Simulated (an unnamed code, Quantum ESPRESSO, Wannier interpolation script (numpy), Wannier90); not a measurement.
# NaTiO2: anomalous Hall and Nernst conductivities from Wannier functions, part 2 of 3

Aim: the intrinsic anomalous Hall and Nernst conductivities of NaTiO2, and how far they are converged.

Quantum ESPRESSO and Wannier90; PBE with U = 3 eV on Ti, plane waves, spinors with spin–orbit coupling; Wannier interpolation.

So far. Step 2 (Self-consistent run): The run ends ferromagnetic, in the typed pattern.

## Step 7: Check of the interpolation

Level of this step: PBE+U plane-wave DFT on spinors with spin-orbit coupling, PseudoDojo norm-conserving fully relativistic potentials; Wannier interpolation (Wannier90).

Before any sum the model is held against the path.

Input file w.win:

```
(the same file with)
geninterp = true
```

Started as:

```
> OMP_NUM_THREADS=1 postw90.x w > geninterp.out
```

The log of the run:

```text
[excerpt: banners, tables of k-points and intermediate centres left out]
                                    SYSTEM
                                    ------
                              Lattice Vectors (Ang)
                    a_1     1.506591   0.869831   5.399045
                    a_2    -1.506591   0.869831   5.399045
                    a_3     0.000000  -1.739662   5.399045
                   Unit Cell Volume:      42.45204  (Ang^3)
                        Reciprocal-Space Vectors (Ang^-1)
                    b_1     2.085232   1.203909   0.387920
                    b_2    -2.085232   1.203909   0.387920
                    b_3     0.000000  -2.407818   0.387920
 *----------------------------------------------------------------------------*
 |   Site       Fractional Coordinate          Cartesian Coordinate (Ang)     |
 +----------------------------------------------------------------------------+
 | na   1   0.00000   0.00000   0.00000   |    0.00000   0.00000   0.00000    |
 | ti   1   0.50000   0.50000   0.50000   |    0.00000   0.00000   8.09857    |
 | o    1   0.76380   0.76380   0.76380   |    0.00000  -0.00000  12.37143    |
 | o    2   0.23620   0.23620   0.23620   |    0.00000   0.00000   3.82571    |
 *----------------------------------------------------------------------------*
 *-------------------------------- POSTW90 -----------------------------------*
 |  Number of Wannier Functions               :                28             |
 |  Number of electrons per state             :                 1             |
 |  Scissor shift applied to conduction bands :             0.000             |
 |  Number of valence bands                   :       not defined             |
 |  Fermi energy (eV)                         :             0.000             |
[... cut ...]
 *----------------------------------------------------------------------------*
 *----------------------------------------------------------------------------*
 *------------------------Generic Band Interpolation--------------------------*
 |  Compute Properties at given k-points      :                 T             |
 |  Calculate band gradients                  :                 F             |
 |  Write data into a single file             :                 T             |
 *----------------------------------------------------------------------------*
 *---------------------------------- K-MESH ----------------------------------*
 +----------------------------------------------------------------------------+
 |                    Distance to Nearest-Neighbour Shells                    |
 |                    ------------------------------------                    |
 |          Shell             Distance (Ang^-1)          Multiplicity         |
 |          -----             -----------------          ------------         |
 +----------------------------------------------------------------------------+
 | The b-vectors are chosen automatically                                     |
 | The following shells are used:                       1,  3                 |
 +----------------------------------------------------------------------------+
 |                        Shell   # Nearest-Neighbours                        |
 |                        -----   --------------------                        |
 |                          1               2                                 |
 |                          2               6                                 |
 +----------------------------------------------------------------------------+
 | Completeness relation is fully satisfied [Eq. (B1), PRB 56, 12847 (1997)]  |
 +----------------------------------------------------------------------------+
 |                  b_k Vectors (Ang^-1) and Weights (Ang^2)                  |
 |                  ----------------------------------------                  |
 |            No.         b_k(x)      b_k(y)      b_k(z)        w_b           |
 |            ---        --------------------------------     --------        |
 +----------------------------------------------------------------------------+
 |                           b_k Directions (Ang^-1)                          |
 |                           -----------------------                          |
 |            No.           x           y           z                         |
 |            ---        --------------------------------                     |
 +----------------------------------------------------------------------------+
 Reading restart information from file w.chk :
 written on   at 22:21:10 ... done
 *---------------------------------------------------------------------------*
 |                      Generic Band Interpolation routines                  |
 *---------------------------------------------------------------------------*
 |                                All done.                                  |
 *---------------------------------------------------------------------------*
 *===========================================================================*
 *===========================================================================*
 All done: postw90 exiting
```

Hardware: 1 MPI rank of Arm Neoverse V1, shared host.

Wannier model against the run's bands. The electronic bands at the labelled points (eV, zero at the Fermi level; # counts the bands kept):

```tsv
point	#8	#9	#10	#11	#12	#13	#14	#15
Γ	-3.30	-3.30	-3.27	-0.49	-0.46	1.34	2.24	2.25
halfway	-3.33	-3.33	-3.31	-0.48	-0.45	1.40	2.23	2.24
T	-3.37	-3.37	-3.34	-0.48	-0.45	1.40	2.23	2.24
halfway	-4.24	-3.79	-3.78	-0.16	0.12	1.59	2.01	2.15
H2	-4.78	-4.57	-4.52	0.53	0.61	1.29	2.14	2.95
halfway	-4.81	-4.61	-4.57	0.54	0.64	1.27	2.16	2.99
H0	-4.78	-4.56	-4.52	0.52	0.62	1.29	2.14	2.94
halfway	-4.75	-4.58	-4.54	0.06	0.84	1.54	1.82	3.02
L	-4.50	-4.11	-4.10	-0.56	0.95	1.24	1.81	3.21
halfway	-3.83	-3.68	-3.67	-0.44	0.37	1.56	1.70	2.80
Γ	-3.30	-3.30	-3.27	-0.49	-0.46	1.34	2.24	2.25
```

The same for DFT:

```tsv
point	#8	#9	#10	#11	#12	#13	#14	#15
Γ	-3.30	-3.30	-3.27	-0.49	-0.46	1.34	2.15	2.22
T	-3.37	-3.37	-3.34	-0.48	-0.45	1.40	2.23	2.24
H2	-4.78	-4.54	-4.50	0.53	0.63	1.28	2.14	2.73
H0	-4.78	-4.54	-4.50	0.53	0.63	1.28	2.14	2.73
L	-4.50	-4.11	-4.10	-0.56	0.95	1.24	1.81	3.15
Γ	-3.30	-3.30	-3.27	-0.49	-0.46	1.34	2.15	2.22
```

This step gave:

```yaml
miss_along_the_path_near_the_fermi_energy_r_m_s: 0.0063 eV
miss_along_the_path_near_the_fermi_energy_largest: 0.0178 eV
```

## Step 8: Hall conductivity by postw90

postw90 sums the same curvature point by point at zero temperature, here on a coarse mesh as a check of size and sign.

Input file w.win:

```
(the same file with)
berry = true
berry_task = ahc
berry_kmesh = 20 20 20
berry_curv_adpt_kmesh = 5
berry_curv_adpt_kmesh_thresh = 100
fermi_energy_min = 10.4862
fermi_energy_max = 12.4862
fermi_energy_step = 0.1
```

Started as:

```
> OMP_NUM_THREADS=1 mpirun -n 4 postw90.x w > ahc.out
```

The log of the run:

```text
[excerpt: banners, tables of k-points and intermediate centres left out]
                                    SYSTEM
                                    ------
                              Lattice Vectors (Ang)
                    a_1     1.506591   0.869831   5.399045
                    a_2    -1.506591   0.869831   5.399045
                    a_3     0.000000  -1.739662   5.399045
                   Unit Cell Volume:      42.45204  (Ang^3)
                        Reciprocal-Space Vectors (Ang^-1)
                    b_1     2.085232   1.203909   0.387920
                    b_2    -2.085232   1.203909   0.387920
                    b_3     0.000000  -2.407818   0.387920
 *----------------------------------------------------------------------------*
 |   Site       Fractional Coordinate          Cartesian Coordinate (Ang)     |
 +----------------------------------------------------------------------------+
 | na   1   0.00000   0.00000   0.00000   |    0.00000   0.00000   0.00000    |
 | ti   1   0.50000   0.50000   0.50000   |    0.00000   0.00000   8.09857    |
 | o    1   0.76380   0.76380   0.76380   |    0.00000  -0.00000  12.37143    |
 | o    2   0.23620   0.23620   0.23620   |    0.00000   0.00000   3.82571    |
 *----------------------------------------------------------------------------*
 *-------------------------------- POSTW90 -----------------------------------*
 |  Number of Wannier Functions               :                28             |
 |  Number of electrons per state             :                 1             |
 |  Scissor shift applied to conduction bands :             0.000             |
 |  Number of valence bands                   :       not defined             |
 |  Fermi energy     :      21 steps from   10.486 to   12.486 eV             |
[... cut ...]
 ==========     0.0000     0.0654   -41.2311
 Fermi energy (ev):   11.4862
  Points triggering refinement:    0( 0.00%)
 AHC (S/cm)       x          y          z
 ==========     0.0000     0.0191   -25.8280
 Fermi energy (ev):   11.5862
  Points triggering refinement:    0( 0.00%)
 AHC (S/cm)       x          y          z
 ==========     0.0000     0.0008   -16.9442
 Fermi energy (ev):   11.6862
  Points triggering refinement:    0( 0.00%)
 AHC (S/cm)       x          y          z
 ==========     0.0000    -0.0151   -13.8535
 Fermi energy (ev):   11.7862
  Points triggering refinement:    0( 0.00%)
 AHC (S/cm)       x          y          z
 ==========     0.0000     0.0067    -8.8813
 Fermi energy (ev):   11.8862
  Points triggering refinement:    0( 0.00%)
 AHC (S/cm)       x          y          z
 ==========     0.0000    -0.0007   -11.8914
 Fermi energy (ev):   11.9862
  Points triggering refinement:    0( 0.00%)
 AHC (S/cm)       x          y          z
 ==========     0.0000     0.0521    -6.8403
 Fermi energy (ev):   12.0862
  Points triggering refinement:    0( 0.00%)
 AHC (S/cm)       x          y          z
 ==========     0.0000    -0.0802    -8.8116
 Fermi energy (ev):   12.1862
  Points triggering refinement:    0( 0.00%)
 AHC (S/cm)       x          y          z
 ==========     0.0000     0.0219     1.0060
 Fermi energy (ev):   12.2862
  Points triggering refinement:    0( 0.00%)
 AHC (S/cm)       x          y          z
 ==========     0.0000     0.0122     0.5339
 Fermi energy (ev):   12.3862
  Points triggering refinement:    0( 0.00%)
 AHC (S/cm)       x          y          z
 ==========     0.0000     0.0043    -0.0265
 Fermi energy (ev):   12.4862
  Points triggering refinement:    0( 0.00%)
 AHC (S/cm)       x          y          z
 ==========    -0.0000    -0.0002    -0.1307
 *===========================================================================*
 *===========================================================================*
 All done: postw90 exiting
```

T = 0 K, mesh [20, 20, 20]. The anomalous Hall conductivity, xy by shift of the Fermi energy, zero at the Fermi energy typed for the model:

```tsv
shift of the Fermi energy (eV)	anomalous Hall conductivity, xy (S/cm)
-1.000	0
-0.900	0
-0.800	0
-0.700	0
-0.600	0.1
-0.500	0.1
-0.400	-174
-0.300	-76.7
-0.200	-68.7
-0.100	-41.2
0.000	-25.8
0.100	-16.9
0.200	-13.9
0.300	-8.9
0.400	-11.9
0.500	-6.8
0.600	-8.8
0.700	1
0.800	0.5
0.900	0
1.000	-0.1
```

The scan is centred on the Fermi energy typed for the model. At zero temperature and on this coarse mesh it is a rough check: at zero shift it gives (0, 0, -26) S/cm, and the dense sum at 300 K, made further on, gives (0, 0, -18) at a Fermi energy moved by +95 meV.

(Part 2 of 3 ends here.)

[Logs and program files are shortened in this print: banners, set-up blocks, solver, clock and traceback lines can be left out without a mark of their own.]

[Logs are printed without paths, hosts, clocks, repeated set-up lines and the standing remarks that a program may print on its own settings, such as how far it seeks lower states.]

[Hosts, paths, dates, database ids (printed as entryN), source tags and the programs' standing remarks are cut or masked in the printed files.]

[Where a cell is said to come from a database of computed structures, the database is the Materials Project.]

[Lattice constants of own cells that a recipe calls measured were typed without a cited source.]

[This study's Quantum ESPRESSO runs used version 7.5.]
